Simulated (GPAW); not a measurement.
# Optical response of SiC (Moissanite)

Aim: the dielectric function of SiC (Moissanite), and the optical constants that follow from it.

Method: DFT, PBE, plane-wave PAW (GPAW data sets), scalar-relativistic, RPA, optical limit, in GPAW 26.7.0.

### Step 1. Starting point

Symmetry: P6_3mc, No. 186, hexagonal system. The conventional cell has a = 3.013 Å, b = 3.013 Å, c = 4.945 Å, α = 90.00°, β = 90.00°, γ = 120.00°. Nearest to Si lie 4 C at 1.83 to 1.90 Å. C has 4 Si at 1.83 to 1.90 Å nearest. Farther neighbours are not listed.

Coordinates:

```cif
data_structure
_symmetry_space_group_name_H-M 'P6_3mc'
_symmetry_Int_Tables_number 186
_cell_length_a 3.0132
_cell_length_b 3.0132
_cell_length_c 4.9450
_cell_angle_alpha 90.000
_cell_angle_beta 90.000
_cell_angle_gamma 120.000
_cell_volume 38.88
loop_
_atom_site_label
_atom_site_type_symbol
_atom_site_symmetry_multiplicity
_atom_site_Wyckoff_symbol
_atom_site_fract_x
_atom_site_fract_y
_atom_site_fract_z
_atom_site_occupancy
Si1 Si 2 b 0.66667 0.33333 0.50000 1
C1 C 2 b 0.66667 0.33333 0.88500 1
```

### Step 2. Ground state

First the ground state: is it a metal or has it a gap?

This step: DFT, PBE, plane-wave PAW (GPAW data sets), scalar-relativistic, ground state (GPAW 26.7.0).

File gs.py:

```python
from ase import Atoms
from ase.dft.bandgap import bandgap
from gpaw import GPAW, PW, FermiDirac

atoms = Atoms(['Si', 'Si', 'C', 'C'],
              cell=[[3.013206870400, 0.000000000000, 0.000000000000],
                    [-1.506603435200, 2.609513696600, 0.000000000000],
                    [0.000000000000, 0.000000000000, 4.944950676800]],
              scaled_positions=[[0.666666666700, 0.333333333300, 0.500000000000],
                                [0.333333333300, 0.666666666700, 0.000000000000],
                                [0.666666666700, 0.333333333300, 0.885000000000],
                                [0.333333333300, 0.666666666700, 0.385000000000]],
              pbc=[True, True, True])
atoms.calc = GPAW(mode=PW(500), xc='PBE', kpts={'size': (9, 9, 5), 'gamma': True},
                  occupations=FermiDirac(0.05), maxiter=150, txt='gs.txt')
print('energy (eV)', atoms.get_potential_energy())
print('Fermi level (eV)', atoms.calc.get_fermi_level())
print('valence electrons', atoms.calc.get_number_of_electrons())
print('gap (eV)', bandgap(atoms.calc, output=None)[0])
print('direct gap (eV)', bandgap(atoms.calc, direct=True, output=None)[0])
atoms.calc.write('gs.gpw')
```

Run with:

```bash
OMP_NUM_THREADS=1 python gs.py
```

Numbers of over 12 decimals in the logs are rounded to 6 here.

What it wrote:

```text
__  _  _
 | _ |_)|_||  |
 |__||  | ||/\| - 26.7.0

Versions:
  Python: 3.12.14
  ASE:    3.29.0
  Numpy:  2.5.5
  Scipy:  1.18.1
  Libxc:  7.0.0

Input parameters:
  mode=PW(ecut=500.0),
  kpts=MonkhorstPack(size=(9, 9, 5), gamma=True),
  maxiter=150,
  occupations=Occupations(name='fermi-dirac', width=0.05, fixmagmom=False),
  xc=XC(name='PBE')

Diagonalizing LCAO Hamiltonian
Converting LCAO to pw mode

           C

           Si
        C

        Si

Atoms  # Å, Bohr magnetons
|   | symbol |         x |        y |        z |    initial magnetic moments |
| 0 |     Si |  1.506603 | 0.869838 | 2.472475 | ( 0.0000,  0.0000,  0.0000) |
| 1 |     Si | -0.000000 | 1.739676 | 0.000000 | ( 0.0000,  0.0000,  0.0000) |
| 2 |      C |  1.506603 | 0.869838 | 4.376281 | ( 0.0000,  0.0000,  0.0000) |
| 3 |      C | -0.000000 | 1.739676 | 1.903806 | ( 0.0000,  0.0000,  0.0000) |

Unit cell  # Å
| periodic |         x |        y |        z |  lengths |     angles |
|      yes |  3.013207 | 0.000000 | 0.000000 | 3.013207 |  90.000000 |
|      yes | -1.506603 | 2.609514 | 0.000000 | 3.013207 |  90.000000 |
|      yes |  0.000000 | 0.000000 | 4.944951 | 4.944951 | 120.000000 |

Number of symmetries: 6
Symmetry operations  # r_c * U_cc + t_c -> r_c
|   | kind |            matrix            |
| 0 |  σ   |  1, 1, 0,  0,-1, 0,  0, 0, 1 |
| 1 |  E   |  1, 0, 0,  0, 1, 0,  0, 0, 1 |
| 2 |  C3  |  0, 1, 0, -1,-1, 0,  0, 0, 1 |
| 3 |  σ   |  0,-1, 0, -1, 0, 0,  0, 0, 1 |
| 4 |  σ   | -1, 0, 0,  1, 1, 0,  0, 0, 1 |
| 5 |  C3  | -1,-1, 0,  1, 0, 0,  0, 0, 1 |

BZ-sampling:
  Number of BZ points: 405
  Number of IBZ points: 50

  Monkhorst-Pack size: [9, 9, 5]
  Monkhorst-Pack shift: [0, 0, 0]

K-points  # in reciprocal-cell coordinates
|     |                                coordinates |     weight |
|   0 | (  0.00000000,   0.00000000,   0.00000000) | 0.00246914 |
|   1 | (  0.00000000,   0.00000000,   0.20000000) | 0.00493827 |
|   2 | (  0.00000000,   0.00000000,   0.40000000) | 0.00493827 |
|   3 | (  0.11111111,   0.00000000,  -0.40000000) | 0.01481481 |
|   4 | (  0.11111111,   0.00000000,  -0.20000000) | 0.01481481 |
|   5 | (  0.11111111,   0.00000000,   0.00000000) | 0.01481481 |
|   6 | (  0.11111111,   0.00000000,   0.20000000) | 0.01481481 |
|   7 | (  0.11111111,   0.00000000,   0.40000000) | 0.01481481 |
|   8 | (  0.22222222,  -0.11111111,   0.00000000) | 0.01481481 |
|   9 | (  0.22222222,  -0.11111111,   0.20000000) | 0.02962963 |
| ... |                                            |            |
|  49 | (  0.44444444,   0.44444444,   0.40000000) | 0.02962963 |

Plane wave coefficients: 1014
Cutoff: 500.0 eV

Spin-components: 1 (collinear spins)
Bands:           14
Projectors:      20
Spin-degeneracy: 2
Datatype:        complex128

Parallelization:
  kpt:    1
  domain: 1
  band:   1

Density:
  Valence electrons: 16.0
  Components: 1
  Grid points: [16 16 27]
  Charge: 0.0  # |e|

Potential:
  Grid points: [16 16 27]

species:
  Si:
    name:    Silicon
    id:
    Z:       14.0
    valence: 4
    core:    10
    charge:  0.0  # [|e|]
    compensation charges:
      type: gauss
      rc: 0.33  # [Å]
      lmax: 2
    cutoffs:
      filter: 1.86  # [Å]
      core: 2.06  # [Å]
    projectors
    | kind |    occ | energy [eV] | rcut [Å] |
    |   3s |  2.000 |     -10.812 |    1.058 |
    |   3p |  2.000 |      -4.081 |    1.058 |
    |    s |        |      16.399 |    1.058 |
    |    p |        |      23.130 |    1.058 |
    |    d |        |       0.000 |    1.058 |

    Using partial waves for Si as LCAO basis

  C:
    name:    Carbon
    id:
    Z:       6.0
    valence: 4
    core:    2
    charge:  0.0  # [|e|]
    compensation charges:
      type: gauss
      rc: 0.20  # [Å]
      lmax: 2
    cutoffs:
      filter: 1.14  # [Å]
      core: 1.14  # [Å]
    projectors
    | kind |    occ | energy [eV] | rcut [Å] |
    |   2s |  2.000 |     -13.751 |    0.635 |
    |   2p |  2.000 |      -5.284 |    0.635 |
    |    s |        |      13.461 |    0.635 |
    |    p |        |      21.927 |    0.635 |
    |    d |        |       0.000 |    0.635 |

    Using partial waves for C as LCAO basis

Reference energy: -17827.944731  # eV

eigensolver:
  PPCG
  Converge bands: occupied
  niter=2

density mixing:
  MSR1-Mixer
  Pratt-step length: 0.05
  Maximum mixing coefficient: 0.75
  Old densities: 10
  SVD Regularization: 0.005
  Good broyden scale: 1.0
  Trust region scale: 1.0
  Backstep threshold: 4.0
  History deletion threshold: 6.0
  Fourier metric: weight=20.0, sigma=0.015

occupation numbers:
  Fermi-Dirac:
    width: 0.0500  # eV

poisson solver:
  ecut: 4000.0  # eV

xc functional:
  name: PBE with 2 nearest neighbor stencil

convergence criteria:
- Maximum [total energy] change in last 3 cyles: 0.0005 eV / valence electron
- Maximum integral of absolute [dens]ity change: 0.0001 electrons / valence electron
- Maximum integral of absolute [eigenst]ate change: 4e-08 eV^2 / valence electron
maximum number of iterations: 150

SCF iterations
|iter     |      energy | eigst |  dens |
|iter:   1||  -33.239671 | -0.13 |       |
|iter:   2||  -32.442029 | -2.08 | -0.55 |
|iter:   3||  -29.660098 | -0.66 | -0.60 |
|iter:   4||  -29.673647 | -2.67 | -1.32 |
|iter:   5||  -29.681167 | -3.34 | -1.69 |
|iter:   6||  -29.681344c| -5.27 | -2.65 |
|iter:   7||  -29.681352c| -6.59 | -3.31 |
|iter:   8||  -29.681352c| -8.14c| -4.15c|

Converged in 8 steps
SCF loop duration: 7.016 s (0.877 s/step)
Energy contributions relative to reference atoms: (reference = -17827.944731)

Energy contributions:
  Kinetic:          46.027549
  Coulomb:         -37.580993
  Zero:             -0.061367
  External:          0.000000
  Xc:              -38.066542
  Entropy:          -0.000000
  Spinorbit:         0.000000
  ----------------------------
  Free energy:     -29.681352
  Extrapolated:    -29.681352

dipole moment: (0.000007, -0.000007, -8.661260)  # |e|*Ang

Fermi level: 10.500
Eigenvalues  # (at kpt = [0.000, 0.000, 0.000])
| band index |      eig [eV] | occ [0-2] |
|          0 |        -6.961 |     2.000 |
|          1 |        -3.213 |     2.000 |
|          2 |         0.197 |     2.000 |
|          3 |         7.689 |     2.000 |
|          4 |         7.689 |     2.000 |
|          5 |         9.005 |     2.000 |
|          6 |         9.005 |     2.000 |
|          7 |         9.278 |     2.000 |
|          8 |        14.455 |     0.000 |
|          9 |        15.967 |     0.000 |
|         10 |        16.143 |     0.000 |
|         11 |        16.143 |     0.000 |
|         12 |        17.409 |     0.000 |
|         13 |        18.414 |     0.000 |

Gap: 2.197 eV
Transition (v -> c):
  (s=0, k=0, n=7, [0.00, 0.00, 0.00]) -> (s=0, k=26, n=8, [0.33, 0.33, 0.00])
Direct/indirect transitions are different
Direct gap: 4.237 eV
Transition at: (s=0, k=39, n=7, [0.44, 0.00, 0.00])

--- standard output ---
energy (eV) -29.681352
Fermi level (eV) 10.500239
valence electrons 16.0
gap (eV) 2.197113
direct gap (eV) 4.236865
```

Elapsed: 9.1 s, on 1 thread of Intel Xeon Platinum 8375C at 2.90GHz (Ice Lake), shared host; peak memory 0.15 GiB.

Read-outs, printed or worked out from the files:

- energy: -29.68 eV
- Fermi energy: 10.50 eV
- gap on the k-mesh: 2.197 eV
- direct gap on the mesh: 4.237 eV
- electrons: 16

There is a gap, 2.20 eV on this mesh (points off the mesh can give less), so no carriers' term is needed.

### Step 3. Bands for the response

At the fixed density, many empty bands are solved on the mesh of the response, since the spectrum sums over them.

This step: DFT, PBE, plane-wave PAW (GPAW data sets), scalar-relativistic, bands at fixed density (GPAW 26.7.0).

File nscf.py:

```python
from ase.dft.bandgap import bandgap
from gpaw import GPAW, FermiDirac

calc = GPAW('gs.gpw').fixed_density(kpts={'size': (12, 12, 6), 'gamma': True}, nbands=34, convergence={'bands': 28},
                                    occupations=FermiDirac(0.001), txt='nscf.txt')
print('gap (eV)', bandgap(calc, output=None)[0])
print('direct gap (eV)', bandgap(calc, direct=True, output=None)[0])
print('top band over the Fermi level (eV)', min(calc.get_eigenvalues(kpt=k)[27] for k in range(len(calc.get_ibz_k_points()))) - calc.get_fermi_level())
calc.write('full.gpw', mode='all')
```

Run with:

```bash
OMP_NUM_THREADS=1 python nscf.py
```

What it wrote:

```text
Diagonalizing LCAO Hamiltonian
Converting LCAO to pw mode
convergence criteria:
- Maximum integral of absolute [eigenst]ate change: 4e-08 eV^2 / valence electron
maximum number of iterations: 150

SCF iterations
|iter     |      energy | eigst |  dens |
|iter:   1||             | +2.84 |       |
|iter:   2||             | +1.34 |       |
|iter:   3||             | -0.28 |       |
|iter:   4||             | -1.51 |       |
|iter:   5||             | -2.90 |       |
|iter:   6||             | -4.08 |       |
|iter:   7||             | -5.40 |       |
|iter:   8||             | -6.52 |       |
|iter:   9||             | -7.19 |       |
|iter:  10||             | -7.79c|       |
SCF steps: 10
  __  _  _
 | _ |_)|_||  |
 |__||  | ||/\| - 26.7.0

Versions:
  Python: 3.12.14
  ASE:    3.29.0
  Numpy:  2.5.5
  Scipy:  1.18.1
  Libxc:  7.0.0

Input parameters:
  mode=PW(ecut=500.0),
  convergence={'bands': 28},
  gpts=array([16, 16, 27]),
  kpts=MonkhorstPack(size=(12, 12, 6), gamma=True),
  maxiter=150,
  nbands=34,
  occupations=Occupations(name='fermi-dirac', width=0.001, fixmagmom=False),
  parallel={},
  xc=XC(name='PBE')

--- standard output ---
gap (eV) 2.197113
direct gap (eV) 4.196441
top band over the Fermi level (eV) 20.828037
```

Run time: 36 s. Hardware: 1 thread; peak memory 0.22 GiB.

Numbers from this step:

| Quantity | Value |
| --- | --- |
| direct gap on the mesh | 4.196 eV |

### Step 4. Spectrum

The spectrum is a sum over vertical transitions between filled and empty bands at the fixed density, so many empty bands are needed.

This step: DFT, PBE, plane-wave PAW (GPAW data sets), scalar-relativistic, RPA, optical limit (GPAW 26.7.0).

File df.py:

```python
from gpaw.response.df import DielectricFunction

df = DielectricFunction('full.gpw', frequencies={'type': 'nonlinear', 'domega0': 0.03, 'omega2': 8},
                        ecut=50,
                        eta=0.15,
                        nbands=28,
                        txt='df.txt')
for direction in ['x', 'z']:
    df.get_dielectric_function(xc='RPA', direction=direction, filename=f'df_{direction}.csv')
```

Run with:

```bash
OMP_NUM_THREADS=1 python df.py
```

What it wrote:

```text
Using integrator: PointIntegrator
NonLinearFrequencyDescriptor(from 0.000 to 44.193 eV, 449 points)
Nonperiodic BCs:  [False False False]
Using integrator: PointIntegrator
NonLinearFrequencyDescriptor(from 0.000 to 44.193 eV, 449 points)
Nonperiodic BCs:  [False False False]

Calculating chi0 body with:
    Ground state adapter containing:
    Number of spins: 1
    Number of kpoints: 864
    Number of irreducible kpoints: 100
    Number of completely occupied states: 8
    Number of partially occupied states: 8

    Linear response parametrization:
    q_c: [0.0, 0.0, 0.0]
    Number of frequency points: 449
    Planewave cutoff: 50.0
    Number of bands: 28
    Number of planewaves: 35
    Broadening (eta): 0.15

Integrating chi0 body.

Symmetries of q_c:
    Direct symmetries (Uq -> q): 6
    Indirect symmetries (TUq -> q): 6
In total 12 allowed symmetries.

100 groups of equivalent kpoints. 88.425926% reduction.

Integral kind: spectral function

Calculating chi0 optical extensions with:
    Ground state adapter containing:
    Number of spins: 1
    Number of kpoints: 864
    Number of irreducible kpoints: 100
    Number of completely occupied states: 8
    Number of partially occupied states: 8

    Linear response parametrization:
    Number of frequency points: 449
    Planewave cutoff: 50.0
    Number of bands: 28
    Number of planewaves: 35
    Broadening (eta): 0.15
Integrating chi0 head and wings.

Symmetries of q_c:
    Direct symmetries (Uq -> q): 6
    Indirect symmetries (TUq -> q): 6
In total 12 allowed symmetries.

100 groups of equivalent kpoints. 88.425926% reduction.

Integral kind: spectral function wings
```

Run time: 6.5 s. Hardware: 1 thread; peak memory 0.22 GiB.

Numbers from this step:

- electronic dielectric constant ε∞, mean over x, y and z (by symmetry where fewer were run): 6.641
- main peak of Im epsilon, first axis: 7.392 eV

The Im ε has structure finer than the step of the table below, so its rows give means over 0.5 eV, whole bins alone (the curve runs from 0 to 14.0 eV). Peaks (eV: height): E ∥ x 6.55: 14.2, 7.38: 15.0; E ∥ z 5.22: 8.59, 6.66: 17.6, 8.03: 14.0.

Values under the direct gap are tails of Lorentzian lines. Table of Im ε by photon energy; means over each step:

```tsv
photon energy (eV)	E ∥ x	E ∥ z
0.5	0.0138	0.0174
1.0	0.0284	0.0361
1.5	0.0450	0.0577
2.0	0.0648	0.0843
2.5	0.0902	0.120
3.0	0.125	0.172
3.5	0.177	0.257
4.0	0.266	0.426
4.5	0.472	0.970
5.0	1.48	5.02
5.5	3.37	7.43
6.0	8.83	11.5
6.5	13.4	15.1
7.0	12.2	12.5
7.5	14.3	12.2
8.0	10.5	12.9
8.5	10.6	9.84
9.0	9.55	8.60
9.5	8.97	8.03
10.0	6.91	6.08
10.5	5.66	5.07
11.0	4.81	4.16
11.5	4.48	3.70
12.0	3.61	3.00
12.5	3.21	3.33
13.0	2.33	2.20
13.5	2.24	2.35
```

Re ε against photon energy:

```tsv
photon energy (eV)	E ∥ x	E ∥ z
0.0	6.45	7.01
0.5	6.48	7.04
1.0	6.55	7.13
1.5	6.67	7.29
2.0	6.85	7.52
2.5	7.10	7.85
3.0	7.45	8.33
3.5	7.95	9.02
4.0	8.65	10.1
4.5	9.77	12.0
5.0	11.8	15.4
5.5	13.2	13.0
6.0	15.4	11.9
6.5	10.1	10.3
7.0	6.63	2.39
7.5	3.31	3.43
8.0	0.377	0.193
8.5	0.749	-1.40
9.0	-1.32	-1.93
9.5	-1.81	-2.52
10.0	-3.43	-4.13
10.5	-3.17	-2.86
11.0	-2.22	-2.87
11.5	-2.93	-2.99
12.0	-2.68	-2.06
12.5	-2.87	-2.53
13.0	-2.29	-2.46
13.5	-1.93	-1.58
```

Values under the direct gap are tails of Lorentzian lines. Im ε, E ∥ x against photon energy; read off at these points:

```tsv
photon energy (eV)	without local fields	with local fields
0.000	0	0
0.250	0.00756	0.00682
0.500	0.0152	0.0138
0.750	0.0231	0.0209
1.000	0.0314	0.0284
1.250	0.0402	0.0363
1.500	0.0497	0.0448
1.750	0.0601	0.0542
2.000	0.0717	0.0646
2.250	0.0847	0.0763
2.500	0.0997	0.0898
2.750	0.117	0.105
3.000	0.138	0.124
3.250	0.164	0.147
3.500	0.195	0.175
3.750	0.237	0.212
4.000	0.292	0.262
4.250	0.373	0.334
4.500	0.505	0.453
4.750	0.762	0.689
5.000	1.46	1.33
5.250	2.82	2.61
5.500	3.57	3.19
5.750	6.02	5.06
6.000	10.6	8.79
6.250	13.7	12.1
6.500	15.7	14.0
6.548	15.8	14.2
6.750	14.2	13.0
7.000	13.0	11.7
7.250	15.2	13.4
7.381	17.0	15.0
7.500	16.4	14.5
7.750	13.7	12.8
8.000	11.3	10.3
8.250	10.8	9.54
8.454	12.4	11.0
8.500	12.4	11.0
8.750	11.5	10.4
9.000	10.4	9.54
9.250	9.46	8.70
9.500	9.78	9.21
9.750	8.81	8.65
10.000	6.72	6.50
10.250	6.50	6.25
10.500	5.58	5.70
10.750	4.74	4.80
11.000	4.91	4.78
11.250	4.95	4.94
11.500	4.54	4.55
11.750	3.90	3.91
12.000	3.55	3.55
12.250	3.44	3.54
12.500	2.90	3.30
12.750	2.34	2.62
13.000	2.09	2.25
13.250	2.08	2.27
13.500	2.03	2.25
13.750	1.93	2.19
```

The refractive index n and extinction k by photon energy:

```tsv
photon energy (eV)	n, E ∥ x	k, E ∥ x	n, E ∥ z	k, E ∥ z
0	2.54	0	2.65	0
1	2.56	0.00554	2.67	0.00674
2	2.62	0.0123	2.74	0.0153
3	2.73	0.0227	2.89	0.0295
4	2.94	0.0445	3.18	0.0655
5	3.44	0.194	3.97	0.608
6	4.07	1.08	3.76	1.49
7	3.17	1.84	2.70	2.22
8	2.31	2.23	2.66	2.63
9	2.04	2.34	1.84	2.31
10	1.40	2.32	1.20	2.36
11	1.23	1.94	0.983	1.96
12	0.941	1.89	0.842	1.66
13	0.679	1.66	0.629	1.69
```

The reflectivity at normal incidence has structure finer than the step of the table below, so its rows give means over 0.5 eV, whole bins alone (the curve runs from 0 to 14.0 eV). Peaks (eV: height): E ∥ x 7.67: 47.0, 9.89: 51.6, 12.83: 53.7; E ∥ z 5.17: 38.0, 6.71: 47.6, 8.15: 50.1, 9.96: 54.7, 10.88: 51.9, 11.48: 51.1, 13.00: 54.4.

The reflectivity at normal incidence by photon energy; means over each step:

```tsv
photon energy (eV)	E ∥ x (%)	E ∥ z (%)
0.5	19.0	20.5
1.0	19.2	20.7
1.5	19.5	21.1
2.0	20.0	21.7
2.5	20.7	22.5
3.0	21.5	23.6
3.5	22.7	25.1
4.0	24.3	27.2
4.5	26.6	30.7
5.0	30.2	36.3
5.5	33.5	36.2
6.0	39.3	39.9
6.5	41.7	43.9
7.0	39.8	42.5
7.5	45.1	41.5
8.0	42.2	46.9
8.5	42.0	46.2
9.0	44.4	45.8
9.5	45.6	47.0
10.0	49.4	52.2
10.5	48.6	48.3
11.0	45.1	48.8
11.5	48.2	49.9
12.0	48.3	45.0
12.5	50.8	47.1
13.0	51.1	52.5
13.5	46.8	42.4
```

Optical constants at common wavelengths, from n + ik = √ε:

```tsv
wavelength (nm)	n x	k x	R (%) x	1/α x	n z	k z	R (%) z	1/α z
1550	2.55	0.004	19.1	28 µm	2.66	0.005	20.6	23 µm
1064	2.57	0.007	19.3	13 µm	2.68	0.008	20.8	11 µm
800	2.59	0.009	19.5	7.1 µm	2.70	0.011	21.1	5.8 µm
532	2.65	0.015	20.4	2.8 µm	2.78	0.019	22.2	2.2 µm
450	2.70	0.020	21.1	1.8 µm	2.84	0.025	23.0	1.4 µm
248	3.44	0.193	30.3	102 nm	3.97	0.606	36.7	33 nm
193	3.79	1.771	41.9	8.7 nm	3.74	1.831	42.1	8.4 nm
```

Below the direct gap, k and the depth come from the tails of the Lorentzian lines, not from transitions.

Rows near the edge hang on the gap, which this functional as a rule makes too small, and phonon-assisted absorption is left out.

At 1064 nm the birefringence n(z) − n(x) is +0.113: the crystal is uniaxial positive at this level.

### Step 5. What came out

```json
{
 "electronic dielectric constant ε∞, mean over x, y and z (by symmetry where fewer were run) (RPA)": "6.64",
 "main peak of Im epsilon, first axis": "7.39 eV"
}
```

In words: At this level (PBE, RPA) SiC has a mean ε∞ = 6.64 and n = 2.55 at 1550 nm (E ∥ x), and Im ε peaks at 7.4 eV (E ∥ x). On the mesh the gap is 2.20 eV and the least direct gap 4.20 eV, so on this mesh the band edges lie at different points. Local fields change the static value along x from 6.86 to 6.45 (-6 %). Distinct maxima of Im ε, read by a parabola through the highest points, lie at 6.55 eV (14), 7.39 eV (15) and 8.51 eV (11) for E ∥ x. The static values by axis are 6.45 (x), 7.01 (z). At 1064 nm the birefringence n(z) − n(x) is +0.113: the crystal is uniaxial positive at this level. Excitons and phonon-assisted transitions are missing; PBE gaps are as a rule too small, which pulls the onset down and ε∞ up. The sum runs over mesh points, so small or evenly spaced maxima can still be ripples of the mesh. The atoms keep their fractional positions in the strained cell; they aren't relaxed.

[Machine, clock and banner lines and Python warnings are left out of the logs.]

[Logs are printed without paths, hosts, clocks, repeated set-up lines and the standing remarks that a program may print on its own settings, such as how far it seeks lower states.]

[Hosts, paths, dates, database ids (printed as entryN), source tags and the programs' standing remarks are cut or masked in the printed files.]
